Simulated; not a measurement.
## Monolayer GaS, strain -4 %: surface electronic structure

How far below the vacuum do the levels of monolayer GaS, strain -4 % lie, and where along the normal do they sit?

Program: an electronic-structure code. Level of theory: DFT, PBEsol, plane-wave PAW, scalar-relativistic; PAW set soft_1. Results are calculated unless marked as measured.

**1. The starting structure**

Symmetry: P6_3/mmc, No. 194, hexagonal system. Conventional cell: a = 3.585 Å, b = 3.585 Å, c = 15.500 Å, α = 90.00°, β = 90.00°, γ = 120.00°. Nearest to Ga lie 3 S at 2.34 Å and 1 Ga at 2.48 Å. Nearest to S lie 3 Ga at 2.34 Å. Farther neighbours and most contacts between anions are not listed.

**2. The crystal that the slab is cut from**

The crystal itself, as given and without relaxation, is the reference for what the surface changes.

The input, input.yaml:

```yaml
crystal:
  lattice:
    - [3.585, 0.0, 0.0]
    - [-1.7925, 3.1047010726, 0.0]
    - [0.0, 0.0, 15.5]
  atoms:
    - { symbol: Ga, position: [0.6666666667, 0.3333333333, 0.83] }
    - { symbol: Ga, position: [0.3333333333, 0.6666666667, 0.33] }
    - { symbol: Ga, position: [0.6666666667, 0.3333333333, 0.67] }
    - { symbol: Ga, position: [0.3333333333, 0.6666666667, 0.17] }
    - { symbol: S, position: [0.6666666667, 0.3333333333, 0.4] }
    - { symbol: S, position: [0.3333333333, 0.6666666667, 0.9] }
    - { symbol: S, position: [0.6666666667, 0.3333333333, 0.1] }
    - { symbol: S, position: [0.3333333333, 0.6666666667, 0.6] }
kpoints:
  mp_grid: { grid: [12, 12, 2] }
scf:
  occupations: { method: fermi_dirac, width: 0.02 }
  n_extra_bands: 12
hamiltonian:
  xc: pbesol
  pseudopotentials: { kind: paw, paw: { folder: soft_1 }, xc_functional: pbe }
output:
  forces: true
  stress: true
  dos:
    projected: true
    de: 0.05
    e_range: [-30, 12]
    nscf_kmesh: { grid: [12, 12, 4] }
```

Command:

```console
dft run input.yaml --threads 4 --pin off --max-ram 11264MiB --backend cpu --events-out ev --progress --plain --runs-dir out
```

Numbers of over 12 decimals in the logs are rounded to 6 here.

Output:

```text
scf.n_extra_bands = 12 over 38 filled bands (N_el = 76.0): the run solves 50 bands
Engine: dft, x86_64-unknown-linux-gnu
Pseudopotentials: kind: paw
Pseudopotential: Ga, paw, valence charge 13, recommended cutoff 420 eV (normal), soft_1/Ga.paw
Pseudopotential: S, paw, valence charge 6, recommended cutoff 420 eV (normal), soft_1/S.paw
Functional definition: PBEsol
  exchange = pbesol_x
  correlation = pbesol_c
Crystal: 8 atoms, lattice volume = 172.520 Å³
Basis set: ecut = 420 eV, 3333 PW (Γ), exchange–correlation on 48×48×216 points (8 copies of the dense FFT grid, shifted against one another)
Bands: 50, of which v1, the nominal top of the filled ones, is band 38 counted from 1 (37 counted from 0)
Symmetry: 24 space group operations
Space group: P63/mmc (ITA 194), of the structure as read, at distance tolerance 5.6e-5 Å
k-points: 38 of 288
Non-local potential: Ga, projectors of the file, l = 0: 2, l = 1: 2, l = 2: 3, l = 3: 1
Non-local potential: S, projectors of the file, l = 0: 2, l = 1: 2, l = 2: 1
PAW form: soft (Blöchl's): semilocal exchange-correlation on the pseudo side does not see the compensation charge
PAW frozen core: Ga, regenerated for the run's functional, and the local potential with it (the file was generated under x = pbe(κ = 0.804, μ = 0.219515), c = pbe(β = 0.066725))
PAW frozen core: S, regenerated for the run's functional, and the local potential with it (the file was generated under x = pbe(κ = 0.804, μ = 0.219515), c = pbe(β = 0.066725))
PAW one-centre angular grid: Ga, 590 points (default); XC on 64 Gauss nodes
PAW one-centre angular grid: S, 110 points (default); XC on 64 Gauss nodes
Initial density: superposition of atomic densities (chi_scale 0.1, normalization cell, long waves kept (reshape's long-wave potential 0.58 eV rms))
Initial wavefunctions: pseudopotential atomic-orbital guess
Functional: x = pbesol(κ = 0.804, μ = 0.123457), c = pbesol(β = 0.046)
SCF iter   1: F=—  HF=-18519.970740 eV  |F-HF|=—  |Δ(HF+E_count)|=         —  Δρ=5.03e-2  dr2=1.06e1  ethr=3.10e-3  ⟨swp⟩=6.2  Hψ=7753  notcnv=0  defer=10
preconditioner: auto → Resta (q_TF=auto, 2.380 Å⁻¹)  ε∞=3.5  [insulator: Δε(μ)=1.151 eV  Ē_g=15.438 eV  σ=0.020 eV  W_gap=1.00  n_scr=52 (ndim 8)  ℏωp=24.6 eV  f_vac=0.013  D(μ)=0.00/eV (n_scr^D=0)  ε∞_Penn≈3.5]
SCF iter   2: F=—  HF=-18517.940650 eV  |F-HF|=—  |Δ(HF+E_count)|=    2.03e0  Δρ=2.28e-2  dr2=8.11e-1  ethr=3.10e-3  ⟨swp⟩=4.1  Hψ=4114  notcnv=0  defer=286
SCF iter   3: F=—  HF=-18517.681023 eV  |F-HF|=—  |Δ(HF+E_count)|=   2.60e-1  Δρ=1.03e-2  dr2=1.59e-1  ethr=1.07e-3  ⟨swp⟩=3.1  Hψ=3484  notcnv=0  defer=286
SCF iter   4: F=—  HF=-18517.647443 eV  |F-HF|=—  |Δ(HF+E_count)|=   3.36e-2  Δρ=2.91e-3  dr2=1.15e-2  ethr=2.09e-4  ⟨swp⟩=2.8  Hψ=3355  notcnv=0  defer=286
SCF iter   5: F=—  HF=-18517.644547 eV  |F-HF|=—  |Δ(HF+E_count)|=   2.90e-3  Δρ=1.07e-3  dr2=2.34e-3  ethr=1.51e-5  ⟨swp⟩=2.0  Hψ=3228  notcnv=0  defer=286
SCF iter   6: F=—  HF=-18517.646160 eV  |F-HF|=—  |Δ(HF+E_count)|=   1.61e-3  Δρ=3.20e-4  dr2=1.90e-4  ethr=3.08e-6  ⟨swp⟩=2.0  Hψ=2962  notcnv=0  defer=286
SCF iter   7: F=—  HF=-18517.646417 eV  |F-HF|=—  |Δ(HF+E_count)|=   2.57e-4  Δρ=6.40e-5  dr2=9.16e-6  ethr=2.49e-7  ⟨swp⟩=2.0  Hψ=2229  notcnv=0  defer=286
SCF iter   8: F=—  HF=-18517.646454 eV  |F-HF|=—  |Δ(HF+E_count)|=   3.78e-5  Δρ=1.38e-5  dr2=3.85e-7  ethr=1.21e-8  ⟨swp⟩=2.0  Hψ=2544  notcnv=0  defer=286
SCF iter   9: F=-18517.646455 eV  HF=-18517.646455 eV  |F-HF|=3.94e-8  |Δ(HF+E_count)|=   1.17e-6  Δρ=3.09e-6  dr2=1.94e-8  ethr=1.32e-10  ⟨swp⟩=13.9  Hψ=11080  notcnv=0
SCF 1 converged in 9 iterations: F = -18517.646455 eV  dr2 = 1.94e-8
  greatest PAW one-centre occupation: 0.995 electrons in one spin orbital (limit 2), on the Ga atom at site 3 (counted from 0), in its partial waves of l = 2
NSCF: frozen V_eff on 57 k-points
SCF converged after 9 iterations
Free energy (F): -18517.646455 eV
Harris-Foulkes:  -18517.646455 eV  (|F-HF|=3.94e-8)
Internal energy: -18517.646455 eV  (E = F + TS)
E sigma→0 (E₀):  -18517.646455 eV
Fermi energy:    6.981698 eV
--- Per-component energies (eV) ---
  E_band       = -323.687309
  E_kinetic    = 867.054112
  E_local      = -7926.230768  (includes V_loc(G=0)·N_el)
  E_nonlocal   = -229.318938
  E_hartree    = 4592.108454
  E_xc         = -601.734375
  E_vxc        = -552.361723  (∫ρ·V_xc dr)
  E_paw        = -10177.451027  (= ΣΔE_a)
  E_vpaw       = -1667.049144  (= ΣTr[D̂ρ^β])
  E_aug_tail   = -0.000844  (compensation charges beyond the density's cutoff)
  E_ewald      = -5045.772784
  E_core_change = 3.699714  (= ΣΔE_core)
  E_smearing   = -0.000000  (= −TS)
  E_closure    = 0.000000  (closes the sum)
  Σ components = -18517.646455   (vs F -18517.646455, Δ=0.00e0)
--- Forces (eV/Å), atoms counted from 1 ---
  atom   1  Ga    -0.00000000    -0.00000000    -0.21314942
  atom   2  Ga    -0.00000000     0.00000000    -0.21314942
  atom   3  Ga     0.00000000    -0.00000000     0.21314942
  atom   4  Ga     0.00000000     0.00000000     0.21314942
  atom   5  S     -0.00000000     0.00000000    -0.10705417
  atom   6  S     -0.00000000    -0.00000000    -0.10705417
  atom   7  S     -0.00000000     0.00000000     0.10705417
  atom   8  S     -0.00000000    -0.00000000     0.10705417
  max |Σ_I F_I| component: 4.16e-17 eV/Å
--- Stress (GPa, compression-positive) ---
       -0.695653      -0.000000       0.000000
        0.000000      -0.695653       0.000000
        0.000000       0.000000      -1.122013
  P = ⅓ Tr σ = -0.8378 GPa (-8.378 kbar)
--- Band table (eV; the first three rows and the last of 38) ---
  k-point 0: bands = [... 34 lower, 4.7638, 4.8296, 4.8296, 6.2596, 7.7966, 8.5141, 8.9734, 9.1875, ... 8 higher]
  k-point 1: bands = [... 34 lower, 4.7991, 4.7991, 5.5058, 5.5058, 8.2554, 8.2554, 9.0613, 9.0613, ... 8 higher]
  k-point 2: bands = [... 34 lower, 4.6258, 4.7331, 5.0116, 6.2159, 8.2626, 8.8456, 9.3675, 9.5763, ... 8 higher]
  k-point 37: bands = [... 34 lower, 3.6861, 3.6861, 4.4115, 4.4115, 8.1560, 8.1560, 9.2580, 9.2580, ... 8 higher]
```

Run time: 21 s. Hardware: 4 threads of Intel Xeon at 2.50GHz (Skylake/Cascade Lake), shared host; peak memory 0.67 GiB; 78 s of CPU time.

Reading the cycles: dr2 is the Hartree energy of the density residual (eV), the measure of convergence; HF is the Harris–Foulkes estimate of the energy, which meets the free energy F at convergence.

This step gave:

- free energy: -18517.6465 eV
- Fermi energy: 6.982 eV
- symmetry operations: 24
- pressure: -0.8378 GPa
- gap on the k-mesh: 1.463 eV
- zero of energy: valence-band maximum
- share of occupied states in no projected shell: 0.0029 of the occupied states in the window

The spectra weight each projected shell by its atomic cross section (Dirac–Hartree–Slater) and angular factor, for linear light with the analyser at 0° from the polarisation. Broadening, on top of any smearing of the DOS itself: a Gaussian of 0.6 eV and a Lorentzian of 0.05 eV plus 0.08 times the binding energy (full widths), Fermi edge at 300 K. Curves are cut 10 eV under the photon energy, above any shell that the free atom's threshold puts out of reach, or at the lower edge of the window: 11.2 eV at 21.2 eV, 16.6 eV at 40.8 eV, 16.6 eV at 1486.7 eV, 16.6 eV at 2984.3 eV and 16.6 eV at 5950 eV. Dipole terms alone, which is rough above 3 keV; no background, satellites or final-state effects.

Share of each shell in the spectrum's area (%), by photon energy:

| shell | 21.2 eV | 40.8 eV | 1486.7 eV | 2984.3 eV | 5950 eV |
| --- | --- | --- | --- | --- | --- |
| Ga 4s | 0.2 | 4.2 | 4.9 | 12.7 | 25.9 |
| Ga 4p | 9.3 | 2.3 | 2.5 | 4.0 | 4.4 |
| Ga 3d | 0.0 | 61.7 | 74.6 | 53.0 | 27.2 |
| S 3s | 0.0 | 19.2 | 12.0 | 24.6 | 38.5 |
| S 3p | 90.6 | 12.6 | 6.1 | 5.7 | 4.0 |

**3. Relaxing the atoms**

System of this step: GaS. The cell holds 4 atoms: 2 S and 2 Ga. Cell: a = 3.442 Å, b = 3.442 Å, c = 19.650 Å, α = 90.0°, β = 90.0°, γ = 120.0°. It derives from GaS. How the cell was made: sheets cut from a layered crystal; 1 sheet; biaxial strain (%): -4. Regions: L1, 1 atom (1 S); L2, 1 atom (1 Ga); L3, 1 atom (1 Ga); rest, 1 atom (1 S). Vacuum lies along c.

Levels and vacuum steps follow bond lengths, so the atoms are relaxed first. A dispersion term is on.

The input, input.yaml:

```yaml
crystal:
  lattice:
    - [3.4416, 0.0, 0.0]
    - [-1.7208, 2.9805130301, 0.0]
    - [0.0, 0.0, 19.65]
  atoms:
    - { symbol: S, position: [0.666666667, 0.333333333, 0.618320611] }
    - { symbol: Ga, position: [0.333333333, 0.666666667, 0.563104326] }
    - { symbol: Ga, position: [0.333333333, 0.666666667, 0.436895674] }
    - { symbol: S, position: [0.666666667, 0.333333333, 0.381679389] }
kpoints:
  mp_grid: { grid: [6, 6, 1] }
scf:
  occupations: { method: fermi_dirac, width: 0.02 }
  n_extra_bands: 8
hamiltonian:
  xc: pbesol
  pseudopotentials: { kind: paw, paw: { folder: soft_1 }, xc_functional: pbe }
  dispersion: d3bj
output:
  forces: true
  write_potential: true
  volumetric_format: []
relax:
  f_tol: 0.03
  max_steps: 45
```

Output:

```text
[...]
Crystal: 4 atoms, lattice volume = 201.564 Å³
Basis set: ecut = 420 eV, 3893 PW (Γ), exchange–correlation on 48×48×270 points (8 copies of the dense FFT grid, shifted against one another)
Bands: 27, of which v1, the nominal top of the filled ones, is band 19 counted from 1 (18 counted from 0)
Symmetry: 12 space group operations
[...]
k-points: 7 of 36 (time reversal used)
[...]
SCF iter   1: F=—  HF=-9259.820327 eV  |F-HF|=—  |Δ(HF+E_count)|=         —  Δρ=2.79e-2  dr2=1.59e0  ethr=3.10e-3  ⟨swp⟩=9.6  Hψ=1175  notcnv=0
[...]
SCF iter   7: F=-9259.405214 eV  HF=-9259.405220 eV  |F-HF|=6.10e-6  |Δ(HF+E_count)|=   5.96e-6  Δρ=4.33e-5  dr2=7.52e-6  ethr=5.92e-8  ⟨swp⟩=12.7  Hψ=1796  notcnv=0
SCF 1 converged in 7 iterations: F = -9259.405214 eV  dr2 = 7.52e-6
[...]
relax step   1: F+E_penalty+E_count = -9259.40521352 eV  Δ(F+E_penalty+E_count) = +0.000e0 eV  max|allowed force component| = 9.506e-1 eV/Å  Δτ_max = 0.0000 Å  (7 SCF iters, dr2 threshold 2.25e-5 eV, accepted)
[...]
iter 1 solved again at ethr=1.46e-5 eV; its pass at ethr=3.10e-3 eV (dr2=5.53e-3 eV) is discarded
[...]
SCF iter   5: F=-9259.448504 eV  HF=-9259.448509 eV  |F-HF|=4.70e-6  |Δ(HF+E_count)|=   3.67e-5  Δρ=8.00e-5  dr2=9.42e-6  ethr=1.49e-7  ⟨swp⟩=11.7  Hψ=1681  notcnv=0
SCF 2 converged in 5 iterations: F = -9259.448504 eV  dr2 = 9.42e-6
[...]
relax step   2: F+E_penalty+E_count = -9259.44850402 eV  Δ(F+E_penalty+E_count) = -4.329e-2 eV  max|allowed force component| = 1.656e-1 eV/Å  Δτ_max = 0.0280 Å  (5 SCF iters, dr2 threshold 5.65e-5 eV, accepted)
SCF iter   1: F=—  HF=-9259.450714 eV  |F-HF|=—  |Δ(HF+E_count)|=         —  Δρ=4.87e-4  dr2=1.05e-3  ethr=2.07e-5  ⟨swp⟩=3.7  Hψ=456  notcnv=0  defer=20
[...]
SCF iter   5: F=-9259.450445 eV  HF=-9259.450445 eV  |F-HF|=2.13e-7  |Δ(HF+E_count)|=   3.12e-7  Δρ=1.36e-5  dr2=2.06e-7  ethr=4.51e-9  ⟨swp⟩=11.6  Hψ=1505  notcnv=0
SCF 3 converged in 5 iterations: F = -9259.450445 eV  dr2 = 2.06e-7
  Residual-converged pass: ⟨swp⟩=1.0  Hψ=217  notcnv=0  max |occ|·‖R‖ = 7.0e-9 eV (tolerance 1.0e-8 eV)  dr2=2.06e-7  dr2_onsite=1.35e-7  max |Δocc| = 0.0e0
relax step   3: F+E_penalty+E_count = -9259.45044469 eV  Δ(F+E_penalty+E_count) = -1.941e-3 eV  max|allowed force component| = 6.270e-3 eV/Å  Δτ_max = 0.0121 Å  (5 SCF iters, dr2 threshold 1.71e-6 eV, accepted)
[...]
SCF iter   2: F=-9259.450445 eV  HF=-9259.450445 eV  |F-HF|=8.34e-8  |Δ(HF+E_count)|=   2.97e-5  Δρ=5.16e-6  dr2=8.72e-8  ethr=2.63e-10  ⟨swp⟩=8.3  Hψ=1392  notcnv=0
SCF 4 converged in 2 iterations: F = -9259.450445 eV  dr2 = 8.72e-8
relax step   4: F+E_penalty+E_count = -9259.45044478 eV  Δ(F+E_penalty+E_count) = -8.598e-8 eV  max|allowed force component| = 6.361e-3 eV/Å  Δτ_max = 0.0000 Å  (2 SCF iters, accepted)
NSCF: frozen V_eff on 7 k-points
the band table was solved once a step of the walk had ended and its energy, with any forces and stress, was formed, with the checks that follow a solve (1438 applications of the Hamiltonian). They found nothing against the state; the energy, forces and stress were not computed again (output.eigenvalues in the input reference)
WARN: The output density's exchange-correlation potential varies sharply where the density is thin. Do not read a vacuum level from v_tot or v_xc, or from such a field of the output density. On a cell that repeats whose density bears no net charge and no dipole along the vacuum's axis use v_es (v_loc + v_h of the components); under efield.dipole_correction with no amplitude use v_es + v_field, which holds any externa [...]
SCF converged after 2 iterations
Free energy (F): -9259.450445 eV
[...]
Internal energy: -9259.450445 eV  (E = F + TS)
E sigma→0 (E₀):  -9259.450445 eV
Fermi energy:    -0.155356 eV
[...]
--- Forces (eV/Å), atoms counted from 1 ---
  atom   1  S      0.00000000     0.00000000    -0.00636114
  atom   2  Ga    -0.00000000     0.00000000    -0.00130545
  atom   3  Ga    -0.00000000     0.00000000     0.00130545
  atom   4  S      0.00000000     0.00000000     0.00636114
  max |Σ_I F_I| component: 3.70e-16 eV/Å
--- Band table (eV; the first three rows and the last of 7) ---
  k-point 0: bands = [... 15 lower, -1.6805, -1.6535, -1.5915, -1.5915, 2.0450, 3.1381, 4.6199, 4.6218, ... 4 higher]
  k-point 1: bands = [... 15 lower, -3.2196, -2.1446, -2.0097, -1.5027, 2.8936, 3.0147, 4.6166, 4.6768, ... 4 higher]
  k-point 2: bands = [... 15 lower, -3.6558, -2.8785, -2.6832, -1.7804, 1.5236, 2.3238, 3.8033, 4.0444, ... 4 higher]
  k-point 6: bands = [... 15 lower, -5.2279, -3.5887, -2.9428, -2.7287, 1.1655, 2.7729, 3.5732, 4.1869, ... 4 higher]
--- Relaxed structure (4 steps of the walk, 4 accepted, 0 SCFs on fresh bases) ---
  F+E_penalty+E_count = -9259.45044478 eV   max|allowed force component| = 6.361e-3 eV/Å
  atoms:
    - { symbol: S, position: [0.666667, 0.333333, 0.619761] }
    - { symbol: Ga, position: [0.333333, 0.666667, 0.561584] }
    - { symbol: Ga, position: [0.333333, 0.666667, 0.438416] }
    - { symbol: S, position: [0.666667, 0.333333, 0.380239] }
```

Elapsed: 7.3 s, on 4 threads; peak memory 0.49 GiB.

The steps of the relaxation:

```
step  energy less that of the first step (eV)  largest force component (eV/Å)
   1                                   0.0000                          0.9506
   2                                  -0.0433                          0.1656
   3                                  -0.0452                          0.0063
   4                                  -0.0452                          0.0064
```

The run keeps the 12 symmetry operations that it works with, so distortions that break them were not tested.

The atoms that moved most (Å):

| atom | dx | dy | dz | length |
| --- | --- | --- | --- | --- |
| Ga2 | 0.000 | 0.000 | -0.030 | 0.030 |
| Ga3 | 0.000 | 0.000 | 0.030 | 0.030 |
| S1 | 0.000 | 0.000 | 0.028 | 0.028 |
| S4 | 0.000 | 0.000 | -0.028 | 0.028 |

Final coordinates:

```xyz
4
Lattice="3.4416 0.0000 0.0000 -1.7208 2.9805 0.0000 0.0000 0.0000 19.6500" Properties=species:S:1:pos:R:3
S     1.7208    0.9935   12.1783
Ga    0.0000    1.9870   11.0351
Ga    0.0000    1.9870    8.6149
S     1.7208    0.9935    7.4717
```

A gap read on the k-mesh alone can miss the band edges.

Numbers from this step:

- free energy: -9259.4504 eV
- Fermi energy: -0.1554 eV
- symmetry operations: 12
- gap on the k-mesh: 2.668 eV
- ionisation potential, upper face: 6.493 eV
- upper vacuum level less the lowest empty level (Kohn–Sham affinity): 3.825 eV
- ionisation potential, lower face: 6.493 eV

The relaxation ends 11 meV an atom lower, with a largest force component of 0.0064 eV/Å.

**4. Layer-resolved bands, DOS and potential**

The main run: bands along the zone's path, the projected DOS and the planar potential.

The input, input.yaml:

```yaml
crystal:
  lattice:
    - [3.4416000003, 0.0, 0.0]
    - [-1.7208000001, 2.9805130299, 0.0]
    - [0.0, 0.0, 19.65]
  atoms:
    - { symbol: S, position: [0.6666666667, 0.3333333333, 0.6197606114] }
    - { symbol: Ga, position: [0.3333333333, 0.6666666667, 0.5615838897] }
    - { symbol: Ga, position: [0.3333333333, 0.6666666667, 0.4384161103] }
    - { symbol: S, position: [0.6666666667, 0.3333333333, 0.3802393886] }
kpoints:
  mp_grid: { grid: [12, 12, 1] }
scf:
  occupations: { method: fermi_dirac, width: 0.02 }
  n_extra_bands: 8
hamiltonian:
  xc: pbesol
  pseudopotentials: { kind: paw, paw: { folder: soft_1 }, xc_functional: pbe }
output:
  forces: true
  write_potential: true
  volumetric_format: []
  dos:
    projected: true
    de: 0.05
    e_range: [-30, 12]
    method: { smearing: { sigma: 0.12, scheme: gaussian } }
  eigenstates:
    kpoints:
      - [0.33333333, 0.33333333, 0.0]
      - [0.31666667, 0.31666667, 0.0]
      - [0.3, 0.3, 0.0]
      - [0.28333333, 0.28333333, 0.0]
      - [0.26666667, 0.26666667, 0.0]
      - [0.25, 0.25, 0.0]
      # [... 40 more points ...]
      - [0.36666667, 0.26666667, 0.0]
      - [0.35, 0.3, 0.0]
    e_range: [-8.0, 6.0]
    unfold:
      supercell_matrix: [[1, 0, 0], [0, 1, 0], [0, 0, 1]]
      layers:
        axis: 3
        edges: [0.176677, 0.438471, 0.558131, 0.558231, 0.823323]
```

Output:

```text
[...]
Crystal: 4 atoms, lattice volume = 201.564 Å³
Basis set: ecut = 420 eV, 3893 PW (Γ), exchange–correlation on 48×48×270 points (8 copies of the dense FFT grid, shifted against one another)
Bands: 27, of which v1, the nominal top of the filled ones, is band 19 counted from 1 (18 counted from 0)
Symmetry: 12 space group operations
[...]
k-points: 19 of 144 (time reversal used)
[...]
SCF iter   1: F=—  HF=-9259.130199 eV  |F-HF|=—  |Δ(HF+E_count)|=         —  Δρ=2.76e-2  dr2=1.60e0  ethr=3.10e-3  ⟨swp⟩=9.6  Hψ=3202  notcnv=0
[...]
SCF iter   9: F=-9258.719671 eV  HF=-9258.719671 eV  |F-HF|=1.51e-10  |Δ(HF+E_count)|=   5.46e-8  Δρ=9.48e-7  dr2=9.41e-10  ethr=2.63e-10  ⟨swp⟩=19.4  Hψ=4675  notcnv=0
SCF 1 converged in 9 iterations: F = -9258.719671 eV  dr2 = 9.41e-10
[...]
SCF converged after 9 iterations
Free energy (F): -9258.719671 eV
[...]
Internal energy: -9258.719671 eV  (E = F + TS)
E sigma→0 (E₀):  -9258.719671 eV
Fermi energy:    -0.136796 eV
[...]
--- Forces (eV/Å), atoms counted from 1 ---
  atom   1  S     -0.00000000     0.00000000     0.05495238
  atom   2  Ga    -0.00000000     0.00000000     0.02656358
  atom   3  Ga    -0.00000000     0.00000000    -0.02656358
  atom   4  S     -0.00000000     0.00000000    -0.05495238
  max |Σ_I F_I| component: 2.50e-16 eV/Å
--- Band table (eV; the first three rows and the last of 19) ---
  k-point 0: bands = [... 15 lower, -1.6850, -1.6559, -1.5960, -1.5960, 2.0431, 3.1364, 4.6195, 4.6215, ... 4 higher]
  k-point 1: bands = [... 15 lower, -2.1566, -1.8185, -1.7156, -1.5770, 2.4206, 3.5347, 4.2595, 4.7196, ... 4 higher]
  k-point 2: bands = [... 15 lower, -3.2232, -2.1487, -2.0141, -1.5052, 2.8915, 3.0137, 4.6153, 4.6751, ... 4 higher]
  k-point 18: bands = [... 15 lower, -5.2310, -3.5915, -2.9462, -2.7301, 1.1643, 2.7709, 3.5720, 4.1853, ... 4 higher]
```

Elapsed: 15 s, on 4 threads; peak memory 0.57 GiB.

This step gave:

| Property | Result |
| --- | --- |
| free energy | -9258.7197 eV |
| Fermi energy | -0.1368 eV |
| gap on the k-mesh | 2.644 eV |
| share of occupied states in no projected shell | 0.0035 of the occupied states in the window |
| ionisation potential, upper face | 6.470 eV |
| upper vacuum level less the lowest empty level (Kohn–Sham affinity) | 3.826 eV |
| ionisation potential, lower face | 6.470 eV |

(Continued in part 2 of 2.)

[Logs are printed without paths, hosts, clocks, repeated set-up lines and the standing remarks that a program may print on its own settings, such as how far it seeks lower states.]

[Hosts, paths, dates, database ids (printed as entryN), source tags and the programs' standing remarks are cut or masked in the printed files.]

[Maps of the electrostatic potential energy from the program leave out the sawtooth potential of an applied field or a dipole correction, so their vacuum need not be flat; work functions include it.]
